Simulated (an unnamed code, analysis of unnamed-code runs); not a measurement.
# CdP2 (Pna2_1), nudged elastic band: Cd_i hop between interstitial places (q = +2), part 3 of 4

Wanted: path and barrier of a jump of Cd in CdP2 (Pna2_1) at charge +2. The case: Cd_i hop between interstitial places, in a cell of 48 host atoms with 1 Cd put in.

unnamed code; plane-wave PAW DFT, PBEsol; nudged elastic band between two relaxed defect structures at fixed charge in a uniform background.

So far: The starting structure; Relaxation of the start point, charge +2; Relaxation of the end point, charge +2.

**4. Nudged elastic band, charge +2**

5 movable images are laid between the ends on straight lines. Each image feels the true force across the path and a spring force along it. The highest image is set to climb to the top of the path.

This step: plane-wave PAW DFT, PBEsol; nudged elastic band between two relaxed defect structures at fixed charge in a uniform background.

qp2.neb/input.yaml reads:

```yaml
crystal:
  lattice:
    - [9.85872724, 5.38505532, 0.0]
    - [-9.85872724, 5.38505532, 0.0]
    - [0.0, 0.0, 10.31315542]
  atoms:
    - { symbol: Cd, position: [0.39600361, 0.02627644, 0.14129316] }
    - { symbol: Cd, position: [0.87043732, 0.51984189, 0.12930013] }
    - { symbol: Cd, position: [0.12510689, 0.47322262, 0.37825943] }
    - { symbol: Cd, position: [0.62829254, 0.97272882, 0.3787341] }
    - { symbol: Cd, position: [0.48203735, 0.63577812, 0.12453575] }
    - { symbol: Cd, position: [0.97304869, 0.12913556, 0.12521346] }
    - { symbol: Cd, position: [0.0240908, 0.87187257, 0.37587296] }
    - { symbol: Cd, position: [0.52818529, 0.37584663, 0.38126513] }
    - { symbol: P, position: [0.36754604, 0.85456137, 0.30949366] }
    - { symbol: P, position: [0.86737977, 0.35588521, 0.3003353] }
    - { symbol: P, position: [0.13171614, 0.63877435, 0.05896912] }
    - { symbol: P, position: [0.63787141, 0.13985482, 0.0471841] }
    - { symbol: P, position: [0.1336721, 0.13187382, 0.30386766] }
    - { symbol: P, position: [0.63911642, 0.63034241, 0.29849362] }
    - { symbol: P, position: [0.35944844, 0.37508799, 0.0512025] }
    - { symbol: P, position: [0.86603718, 0.86452331, 0.05009324] }
    - { symbol: P, position: [0.33558081, 0.22213487, 0.20305892] }
    - { symbol: P, position: [0.84216085, 0.71693268, 0.20444345] }
    - { symbol: P, position: [0.15405801, 0.27708971, 0.4585257] }
    - { symbol: P, position: [0.65441058, 0.77483497, 0.45197875] }
    - { symbol: P, position: [0.28144875, 0.65635873, 0.20642244] }
    - { symbol: P, position: [0.77758354, 0.15394737, 0.20366033] }
    - { symbol: P, position: [0.21814938, 0.84153224, 0.45530929] }
    - { symbol: P, position: [0.71769207, 0.33433379, 0.44984019] }
    - { symbol: Cd, position: [0.37403503, 0.02629717, 0.62548585] }
    - { symbol: Cd, position: [0.87041685, 0.51518727, 0.61939095] }
    - { symbol: Cd, position: [0.12157789, 0.48033495, 0.87583076] }
    - { symbol: Cd, position: [0.62606238, 0.97344445, 0.87269829] }
    - { symbol: Cd, position: [0.46896416, 0.62342254, 0.62376086] }
    - { symbol: Cd, position: [0.96832232, 0.11721186, 0.62721268] }
    - { symbol: Cd, position: [-0.00427523, 0.81605526, 0.86056088] }
    - { symbol: Cd, position: [0.52369339, 0.37386849, 0.87911912] }
    - { symbol: P, position: [0.36850491, 0.86060573, 0.79853222] }
    - { symbol: P, position: [0.86465003, 0.35968328, 0.80073901] }
    - { symbol: P, position: [0.12986411, 0.63922898, 0.55059987] }
    - { symbol: P, position: [0.63184461, 0.13556006, 0.55145309] }
    - { symbol: P, position: [0.14156418, 0.13291904, 0.80491364] }
    - { symbol: P, position: [0.63051528, 0.62815147, 0.80055856] }
    - { symbol: P, position: [0.3574836, 0.36388018, 0.55148004] }
    - { symbol: P, position: [0.85619237, 0.86188834, 0.54835039] }
    - { symbol: P, position: [0.34369373, 0.22134387, 0.70570418] }
    - { symbol: P, position: [0.82051793, 0.69971609, 0.68914582] }
    - { symbol: P, position: [0.15808113, 0.28840487, 0.95244157] }
    - { symbol: P, position: [0.66505291, 0.78374953, 0.94947685] }
    - { symbol: P, position: [0.27651846, 0.65777873, 0.70267717] }
    - { symbol: P, position: [0.77928659, 0.15764495, 0.70431934] }
    - { symbol: P, position: [0.21961814, 0.83436597, 0.95234915] }
    - { symbol: P, position: [0.71903885, 0.3422752, 0.95353259] }
    - { symbol: Cd, position: [0.17675103, 1.03746972, 0.02281565] }
total_charge: 2
basis:
  ecutwfc: 420
  xc_grid: 2
hamiltonian:
  xc: pbesol
kpoints:
  mp_grid: { grid: [1, 1, 1] }
scf:
  occupations: { method: fixed }
  max_iter: 100
output:
  forces: true
neb:
  images: 5
  f_tol: 0.05
  climbing: true
  initial_path: linear
  max_iterations: 45
  order_check: true
  final_atoms:
    - { symbol: Cd, position: [0.37711254, 0.02951282, 0.13259845] }
    - { symbol: Cd, position: [0.87323529, 0.52531242, 0.12737963] }
[... 4 atom lines left out ...]
    - { symbol: Cd, position: [0.02752874, 0.87533371, 0.37702431] }
[... 3 atom lines left out ...]
    - { symbol: P, position: [0.13319117, 0.63499699, 0.05514031] }
[... 4 atom lines left out ...]
    - { symbol: P, position: [0.85589613, 0.86879987, 0.06103884] }
[... 1 atom line left out ...]
    - { symbol: P, position: [0.84275631, 0.7193495, 0.20682599] }
[... 12 atom lines left out ...]
    - { symbol: Cd, position: [0.02755985, 0.89722544, 0.89286466] }
[... 10 atom lines left out ...]
    - { symbol: P, position: [0.83562116, 0.72112241, 0.70368663] }
[... 1 atom line left out ...]
    - { symbol: P, position: [0.657773, 0.78285221, 0.9578611] }
[... 2 atom lines left out ...]
    - { symbol: P, position: [0.22344094, 0.83703908, 0.95466623] }
    - { symbol: P, position: [0.7182284, 0.34346597, 0.95585532] }
    - { symbol: Cd, position: [0.03880268, 0.67826581, -0.22595173] }
```

The run is started by

```sh
> dft run input.yaml --threads 4 --pin off --max-ram 7536MiB --backend cpu --events-out ev --progress --plain --runs-dir out
```

Numbers of over 12 decimals in the logs are rounded to 6 here.

The program printed:

```text
[...]
Warning: neb: disabling space-group detection — the band's intermediate images generally break the endpoint symmetry, so no spatial operation reduces the k-mesh or symmetrises the density, except that a semilocal band can use its path's symmetry ahead of [...]
[...]
parallel-image band execution: 4 concurrent image workers
NEB image 0
Crystal: 49 atoms, lattice volume = 1095.047 Å³
Basis set: ecut = 420 eV, 21327 PW (Γ), exchange–correlation on 160×160×144 points (8 copies of the dense FFT grid, shifted against one another)
Bands: 299, of which v1, the nominal top of the filled ones, is band 249 counted from 1 (248 counted from 0)
Symmetry: 1 space group operations
k-points: 1
[...]
SCF iter   1: F=—  HF=-162829.997620 eV  |F-HF|=—  |Δ(HF+E_count)|=         —  Δρ=1.52e-2  dr2=3.26e0  ethr=1.77e-3  ⟨swp⟩=6.0  Hψ=1050  notcnv=0  defer=48
[...]
SCF iter   9: F=-162828.942782 eV  HF=-162828.942782 eV  |F-HF|=1.26e-8  |Δ(HF+E_count)|=   2.25e-7  Δρ=1.75e-6  dr2=6.85e-8  ethr=2.01e-11  ⟨swp⟩=5.0  Hψ=1034  notcnv=0
SCF 1 converged in 9 iterations: F = -162828.942782 eV  dr2 = 6.85e-8
[...]
NSCF: frozen V_eff on 1 k-points
NEB image 6
SCF iter   1: F=—  HF=-162829.997368 eV  |F-HF|=—  |Δ(HF+E_count)|=         —  Δρ=1.52e-2  dr2=3.26e0  ethr=1.77e-3  ⟨swp⟩=6.0  Hψ=1050  notcnv=0  defer=48
[...]
SCF iter   9: F=-162828.942744 eV  HF=-162828.942744 eV  |F-HF|=1.23e-8  |Δ(HF+E_count)|=   2.28e-7  Δρ=1.73e-6  dr2=6.78e-8  ethr=2.01e-11  ⟨swp⟩=5.0  Hψ=1034  notcnv=0
SCF 2 converged in 9 iterations: F = -162828.942744 eV  dr2 = 6.78e-8
[...]
NEB end point (image 0): max|allowed force component| = 1.061e-2 eV/Å (the criterion of neb.relax_end_points is 1.000e-2)
NEB end point (image 6): max|allowed force component| = 1.045e-2 eV/Å (the criterion of neb.relax_end_points is 1.000e-2)
NEB image 1
SCF iter   1: F=—  HF=-162825.595526 eV  |F-HF|=—  |Δ(HF+E_count)|=         —  Δρ=1.54e-2  dr2=3.42e0  ethr=1.77e-3  ⟨swp⟩=6.0  Hψ=1053  notcnv=0  defer=48
[...]
SCF iter   9: F=-162824.488260 eV  HF=-162824.488260 eV  |F-HF|=5.06e-9  |Δ(HF+E_count)|=   2.22e-7  Δρ=2.27e-6  dr2=7.73e-8  ethr=2.01e-11  ⟨swp⟩=4.0  Hψ=1130  notcnv=0
SCF 3 converged in 9 iterations: F = -162824.488260 eV  dr2 = 7.73e-8
NEB image 2
SCF iter   1: F=—  HF=-162768.550438 eV  |F-HF|=—  |Δ(HF+E_count)|=         —  Δρ=2.84e-2  dr2=1.20e1  ethr=1.77e-3  ⟨swp⟩=7.0  Hψ=1056  notcnv=0  defer=48
[...]
SCF iter  10: F=-162765.577120 eV  HF=-162765.577120 eV  |F-HF|=1.49e-8  |Δ(HF+E_count)|=   2.40e-7  Δρ=2.22e-6  dr2=6.31e-8  ethr=2.01e-11  ⟨swp⟩=5.0  Hψ=1050  notcnv=0
SCF 4 converged in 10 iterations: F = -162765.577120 eV  dr2 = 6.31e-8
NEB image 3
SCF iter   1: F=—  HF=-162911.404271 eV  |F-HF|=—  |Δ(HF+E_count)|=         —  Δρ=1.91e-1  dr2=3.06e3  ethr=1.77e-3  ⟨swp⟩=13.0  Hψ=1756  notcnv=0  defer=48
[...]
SCF iter  13: F=-162584.518527 eV  HF=-162584.518527 eV  |F-HF|=8.15e-9  |Δ(HF+E_count)|=   1.63e-7  Δρ=2.23e-6  dr2=8.60e-8  ethr=2.01e-11  ⟨swp⟩=5.0  Hψ=1245  notcnv=0
SCF 5 converged in 13 iterations: F = -162584.518527 eV  dr2 = 8.60e-8
NEB image 4
SCF iter   1: F=—  HF=-162773.838764 eV  |F-HF|=—  |Δ(HF+E_count)|=         —  Δρ=2.57e-2  dr2=8.17e0  ethr=1.77e-3  ⟨swp⟩=7.0  Hψ=1066  notcnv=0  defer=48
[...]
SCF iter  11: F=-162771.612437 eV  HF=-162771.612437 eV  |F-HF|=4.45e-9  |Δ(HF+E_count)|=   2.29e-8  Δρ=7.51e-7  dr2=1.03e-8  ethr=2.01e-11  ⟨swp⟩=4.0  Hψ=932  notcnv=0
SCF 6 converged in 11 iterations: F = -162771.612437 eV  dr2 = 1.03e-8
NEB image 5
SCF iter   1: F=—  HF=-162825.778800 eV  |F-HF|=—  |Δ(HF+E_count)|=         —  Δρ=1.52e-2  dr2=3.27e0  ethr=1.77e-3  ⟨swp⟩=6.0  Hψ=1053  notcnv=0  defer=48
[...]
SCF iter   9: F=-162824.718858 eV  HF=-162824.718858 eV  |F-HF|=1.08e-8  |Δ(HF+E_count)|=   2.27e-7  Δρ=2.54e-6  dr2=8.33e-8  ethr=2.01e-11  ⟨swp⟩=5.0  Hψ=1025  notcnv=0
SCF 7 converged in 9 iterations: F = -162824.718858 eV  dr2 = 8.33e-8
NEB iter   1: max|band force component| = 1.018e3 eV/Å  barrier→ = 244.4243 eV  barrier← = 244.4242 eV  Δτ_max = 0.2000 Å  (70 SCF iters)
NEB image 1
[...]
SCF iter   9: F=-162826.910595 eV  HF=-162826.910595 eV  |F-HF|=1.98e-8  |Δ(HF+E_count)|=   2.31e-7  Δρ=1.88e-6  dr2=5.94e-8  ethr=2.01e-11  ⟨swp⟩=5.0  Hψ=989  notcnv=0
SCF 8 converged in 9 iterations: F = -162826.910595 eV  dr2 = 5.94e-8
NEB image 2
[...]
SCF iter  10: F=-162807.805350 eV  HF=-162807.805350 eV  |F-HF|=4.95e-9  |Δ(HF+E_count)|=   2.74e-8  Δρ=1.19e-6  dr2=2.13e-8  ethr=2.01e-11  ⟨swp⟩=5.0  Hψ=1017  notcnv=0
SCF 9 converged in 10 iterations: F = -162807.805350 eV  dr2 = 2.13e-8
NEB image 3
[...]
SCF iter  10: F=-162774.991156 eV  HF=-162774.991156 eV  |F-HF|=3.41e-9  |Δ(HF+E_count)|=   4.77e-8  Δρ=9.85e-7  dr2=1.60e-8  ethr=2.01e-11  ⟨swp⟩=4.0  Hψ=937  notcnv=0
SCF 10 converged in 10 iterations: F = -162774.991156 eV  dr2 = 1.60e-8
NEB image 4
[...]
SCF iter  10: F=-162808.037832 eV  HF=-162808.037832 eV  |F-HF|=4.37e-9  |Δ(HF+E_count)|=   3.37e-8  Δρ=9.41e-7  dr2=1.59e-8  ethr=2.01e-11  ⟨swp⟩=4.0  Hψ=942  notcnv=0
SCF 11 converged in 10 iterations: F = -162808.037832 eV  dr2 = 1.59e-8
NEB image 5
[...]
SCF iter   9: F=-162827.447137 eV  HF=-162827.447137 eV  |F-HF|=1.18e-8  |Δ(HF+E_count)|=   2.44e-7  Δρ=1.80e-6  dr2=5.66e-8  ethr=2.01e-11  ⟨swp⟩=6.0  Hψ=1035  notcnv=0
SCF 12 converged in 9 iterations: F = -162827.447137 eV  dr2 = 5.66e-8
NEB iter   2: max|band force component| = 1.520e2 eV/Å  barrier→ = 53.9516 eV  barrier← = 53.9516 eV  Δτ_max = 0.2000 Å  (48 SCF iters)
NEB image 1
[...]
SCF iter   9: F=-162827.898363 eV  HF=-162827.898363 eV  |F-HF|=3.32e-9  |Δ(HF+E_count)|=   6.36e-8  Δρ=1.18e-6  dr2=2.13e-8  ethr=2.01e-11  ⟨swp⟩=5.0  Hψ=944  notcnv=0
SCF 13 converged in 9 iterations: F = -162827.898363 eV  dr2 = 2.13e-8
NEB image 2
[...]
SCF iter   9: F=-162817.580942 eV  HF=-162817.580942 eV  |F-HF|=6.40e-10  |Δ(HF+E_count)|=   3.74e-7  Δρ=2.31e-6  dr2=8.34e-8  ethr=2.01e-11  ⟨swp⟩=6.0  Hψ=1058  notcnv=0
SCF 14 converged in 9 iterations: F = -162817.580942 eV  dr2 = 8.34e-8
NEB image 3
[...]
SCF iter   9: F=-162794.037874 eV  HF=-162794.037874 eV  |F-HF|=7.33e-9  |Δ(HF+E_count)|=   1.02e-7  Δρ=1.53e-6  dr2=3.02e-8  ethr=2.01e-11  ⟨swp⟩=5.0  Hψ=994  notcnv=0
[...]
SCF 191 converged in 9 iterations: F = -162828.606927 eV  dr2 = 7.51e-8
NEB point between images 2 and 3
[...]
SCF iter   8: F=-162828.377558 eV  HF=-162828.377558 eV  |F-HF|=1.08e-8  |Δ(HF+E_count)|=   1.45e-7  Δρ=1.63e-6  dr2=4.65e-8  ethr=2.01e-11  ⟨swp⟩=5.0  Hψ=1000  notcnv=0
SCF 192 converged in 8 iterations: F = -162828.377558 eV  dr2 = 4.65e-8
NEB point between images 2 and 3
[...]
SCF iter   9: F=-162828.241473 eV  HF=-162828.241473 eV  |F-HF|=6.49e-9  |Δ(HF+E_count)|=   1.41e-7  Δρ=1.55e-6  dr2=3.93e-8  ethr=2.01e-11  ⟨swp⟩=5.0  Hψ=993  notcnv=0
SCF 193 converged in 9 iterations: F = -162828.241473 eV  dr2 = 3.93e-8
NEB point between images 3 and 4
[...]
SCF iter   8: F=-162828.229673 eV  HF=-162828.229673 eV  |F-HF|=1.66e-8  |Δ(HF+E_count)|=   1.06e-7  Δρ=1.50e-6  dr2=6.15e-8  ethr=2.01e-11  ⟨swp⟩=5.0  Hψ=1003  notcnv=0
SCF 194 converged in 8 iterations: F = -162828.229673 eV  dr2 = 6.15e-8
NEB point between images 3 and 4
[...]
SCF iter   9: F=-162828.309691 eV  HF=-162828.309691 eV  |F-HF|=6.72e-9  |Δ(HF+E_count)|=   8.47e-8  Δρ=1.78e-6  dr2=4.17e-8  ethr=2.01e-11  ⟨swp⟩=5.0  Hψ=996  notcnv=0
SCF 195 converged in 9 iterations: F = -162828.309691 eV  dr2 = 4.17e-8
NEB point between images 4 and 5
[...]
SCF iter   8: F=-162828.510207 eV  HF=-162828.510207 eV  |F-HF|=2.21e-9  |Δ(HF+E_count)|=   1.34e-7  Δρ=1.84e-6  dr2=5.69e-8  ethr=2.01e-11  ⟨swp⟩=5.0  Hψ=1001  notcnv=0
SCF 196 converged in 8 iterations: F = -162828.510207 eV  dr2 = 5.69e-8
NEB point between images 4 and 5
[...]
SCF iter   9: F=-162828.781923 eV  HF=-162828.781923 eV  |F-HF|=1.98e-9  |Δ(HF+E_count)|=   1.46e-7  Δρ=1.56e-6  dr2=4.06e-8  ethr=2.01e-11  ⟨swp⟩=5.0  Hψ=1022  notcnv=0
SCF 197 converged in 9 iterations: F = -162828.781923 eV  dr2 = 4.06e-8
NEB point between images 5 and 6
[...]
SCF iter   8: F=-162828.900073 eV  HF=-162828.900073 eV  |F-HF|=9.90e-10  |Δ(HF+E_count)|=   8.47e-8  Δρ=1.69e-6  dr2=4.04e-8  ethr=2.01e-11  ⟨swp⟩=5.0  Hψ=1009  notcnv=0
SCF 198 converged in 8 iterations: F = -162828.900073 eV  dr2 = 4.04e-8
NEB point between images 5 and 6
[...]
SCF iter   9: F=-162828.904022 eV  HF=-162828.904022 eV  |F-HF|=4.92e-9  |Δ(HF+E_count)|=   9.46e-8  Δρ=1.50e-6  dr2=3.23e-8  ethr=2.01e-11  ⟨swp⟩=5.0  Hψ=964  notcnv=0
SCF 199 converged in 9 iterations: F = -162828.904022 eV  dr2 = 3.23e-8
NEB iter  32: max|band force component| = 3.342e-2 eV/Å  barrier→ = 0.7022 eV  barrier← = 0.7022 eV  CI = image 3  Δτ_max = 0.0000 Å  (347 SCF iters)
SCF converged after 7 iterations
Free energy (F): -162828.240566 eV
[...]
Internal energy: -162828.240566 eV  (E = F + TS)
E sigma→0 (E₀):  -162828.240566 eV
Fermi energy:    7.689749 eV
[...]
--- Forces (eV/Å), atoms counted from 1 ---
  atom   1  Cd     0.00330584     0.00333906     0.00600485
  atom   2  Cd     0.00159908    -0.00151802    -0.00090434
  [... 4 atoms left out ...]
  atom   7  Cd    -0.00131363    -0.00053852     0.00019325
  [... 3 atoms left out ...]
  atom  11  P     -0.00481030    -0.01083151     0.00426859
  [... 4 atoms left out ...]
  atom  16  P      0.01358365     0.00144589     0.00487846
  [... 1 atom left out ...]
  atom  18  P     -0.00889895    -0.00271421    -0.01491038
  [... 12 atoms left out ...]
  atom  31  Cd    -0.00504719     0.00084181    -0.00609474
  [... 10 atoms left out ...]
  atom  42  P     -0.00166401     0.00371003     0.00614055
  [... 4 atoms left out ...]
  atom  47  P      0.01609081     0.02279201    -0.00491379
  atom  48  P     -0.00379137    -0.00232887    -0.00311669
  atom  49  Cd    -0.01141192     0.00863693     0.00746493
  max |Σ_I F_I| component: 2.68e-5 eV/Å
--- Band table (eV) ---
[...]
this run last wrote the band of iteration 32 to <dir>
--- NEB band (7 images, 32 band iterations, 1503 SCF iterations) ---
  forward barrier  = 0.702216 eV
  backward barrier = 0.702178 eV
  climbing image's point = a first-order saddle point (lowest curvatures found: -0.11 and 0.32 eV/Å²)
  energies are F+E_penalty+E_count in eV, relative to image 0
  image     s (Å)  Δ vs image 0  max|band force component| (eV/Å)
      0    0.0000      0.000000                                 —
      1    1.3661      0.033139                          6.963e-3
      2    2.7321      0.420015                          3.342e-2
  *   3    4.0981      0.702216                          2.392e-2
      4    5.5936      0.511339                          2.939e-2
      5    7.0891      0.046503                          6.250e-3
      6    8.5845      0.000038                                 —
  saddle-point geometry (image 3):
  cell:  # Å, volume = 1095.0465 Å³
    - [9.85872724, 5.38505532, 0.0]
    - [-9.85872724, 5.38505532, 0.0]
    - [0.0, 0.0, 10.31315542]
  atoms:
    - { symbol: Cd, position: [0.366273, 0.013953, 0.136968] }
    - { symbol: Cd, position: [0.865051, 0.519410, 0.131349] }
    - { symbol: Cd, position: [0.110672, 0.472550, 0.394311] }
    - { symbol: Cd, position: [0.632158, 0.970292, 0.369906] }
    - { symbol: Cd, position: [0.470482, 0.612574, 0.135245] }
    - { symbol: Cd, position: [0.972728, 0.127989, 0.123959] }
    - { symbol: Cd, position: [0.023015, 0.873462, 0.372706] }
    - { symbol: Cd, position: [0.521324, 0.369837, 0.376067] }
    - { symbol: P, position: [0.368956, 0.847655, 0.302378] }
    - { symbol: P, position: [0.859269, 0.357836, 0.304672] }
    - { symbol: P, position: [0.120381, 0.601301, 0.070828] }
    - { symbol: P, position: [0.625810, 0.142511, 0.054236] }
    - { symbol: P, position: [0.131184, 0.132065, 0.302864] }
    - { symbol: P, position: [0.641115, 0.627738, 0.306409] }
    - { symbol: P, position: [0.362604, 0.357661, 0.054534] }
    - { symbol: P, position: [0.848050, 0.866048, 0.056598] }
    - { symbol: P, position: [0.333645, 0.209823, 0.209917] }
    - { symbol: P, position: [0.839413, 0.718880, 0.204270] }
    - { symbol: P, position: [0.146517, 0.277297, 0.456704] }
    - { symbol: P, position: [0.663758, 0.779107, 0.455198] }
    - { symbol: P, position: [0.276248, 0.639021, 0.220537] }
    - { symbol: P, position: [0.776322, 0.159435, 0.201452] }
    - { symbol: P, position: [0.220067, 0.842727, 0.444235] }
    - { symbol: P, position: [0.712485, 0.331191, 0.458053] }
    - { symbol: Cd, position: [0.391641, 0.069679, 0.561640] }
    - { symbol: Cd, position: [0.861074, 0.513689, 0.630476] }
    - { symbol: Cd, position: [0.125358, 0.465127, 0.874020] }
    - { symbol: Cd, position: [0.621909, 0.975478, 0.887210] }
    - { symbol: Cd, position: [0.471872, 0.642135, 0.623520] }
    - { symbol: Cd, position: [0.966422, 0.113397, 0.626944] }
    - { symbol: Cd, position: [-0.019794, 0.806666, 0.904327] }
    - { symbol: Cd, position: [0.530821, 0.379858, 0.876960] }
    - { symbol: P, position: [0.353062, 0.846810, 0.830920] }
    - { symbol: P, position: [0.866904, 0.354468, 0.802462] }
    - { symbol: P, position: [0.124707, 0.650955, 0.560192] }
    - { symbol: P, position: [0.639256, 0.129345, 0.549554] }
    - { symbol: P, position: [0.156023, 0.144859, 0.788905] }
    - { symbol: P, position: [0.622607, 0.631713, 0.802473] }
    - { symbol: P, position: [0.356992, 0.388932, 0.535627] }
    - { symbol: P, position: [0.862606, 0.859026, 0.555695] }
    - { symbol: P, position: [0.360327, 0.254296, 0.686304] }
    - { symbol: P, position: [0.822703, 0.703889, 0.708271] }
    - { symbol: P, position: [0.163840, 0.273105, 0.953666] }
    - { symbol: P, position: [0.644605, 0.774596, 0.961194] }
    - { symbol: P, position: [0.271232, 0.661310, 0.705982] }
    - { symbol: P, position: [0.777044, 0.149978, 0.711686] }
    - { symbol: P, position: [0.196824, 0.804592, 0.986593] }
    - { symbol: P, position: [0.720386, 0.342484, 0.952584] }
    - { symbol: Cd, position: [0.257572, 0.997602, -0.199583] }
```

Elapsed: 8.7 min, on 4 threads of AMD EPYC 9R45, shared host; peak memory 4.5 GiB; 24 min of CPU time.

Reading the cycles: dr2 is the Hartree energy of the density residual (eV), the measure of convergence; HF is the Harris–Foulkes estimate of the energy, which meets the free energy F at convergence.

(Continued in part 4 of 4.)

[Logs are printed without paths, hosts, clocks, repeated set-up lines and the standing remarks that a program may print on its own settings, such as how far it seeks lower states.]

[Hosts, paths, dates, database ids (printed as entryN), source tags and the programs' standing remarks are cut or masked in the printed files.]
